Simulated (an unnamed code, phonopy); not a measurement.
# Calculated records

```
! title: AlP (F-43m): a volume series of phonon spectra
! method: DFT LDA, scalar-relativistic, plane waves, PAW
! program: the unnamed code and phonopy 4.10.0
! settings of one run: cutoff 420 eV, 8×8×8 k-mesh, fixed occupations, 4×4×4 q-mesh
! cost: 14 runs, 2.9 min in all on 4 threads of Arm Neoverse V2, shared host (the runs of this entry)
! notes: The database entry behind the starting cell differs from later determinations by our own check (0.1 to 0.3 % short, probably kX units). The program’s warnings: field response mesh resolution and phonon interpolation lacks quadrupole term. The log warns that the k-mesh is coarse for the response calculation and asks for a check on a denser one.
! volume expansion coefficient at 300 K: 8.96 1e-6/K
! isothermal bulk modulus at 300 K: 86.86 GPa
! C_P at 300 K: 20.62 J/mol-atom/K
! Grüneisen parameter at 300 K: 0.459
! mean mode Grüneisen parameter at 300 K: 0.438
CELL_PARAMETERS angstrom
0.00000 2.71698 2.71698
2.71698 0.00000 2.71698
2.71698 2.71698 0.00000
ATOMIC_POSITIONS crystal
Al 0.00000 0.00000 0.00000
P 0.25000 0.25000 0.25000
```

[Logs are printed without paths, hosts, clocks, repeated set-up lines and the standing remarks that a program may print on its own settings, such as how far it seeks lower states.]

[Hosts, paths, dates, database ids (printed as entryN), source tags and the programs' standing remarks are cut or masked in the printed files.]

[A step with changed settings may run another functional than the one named; its input shows which.]
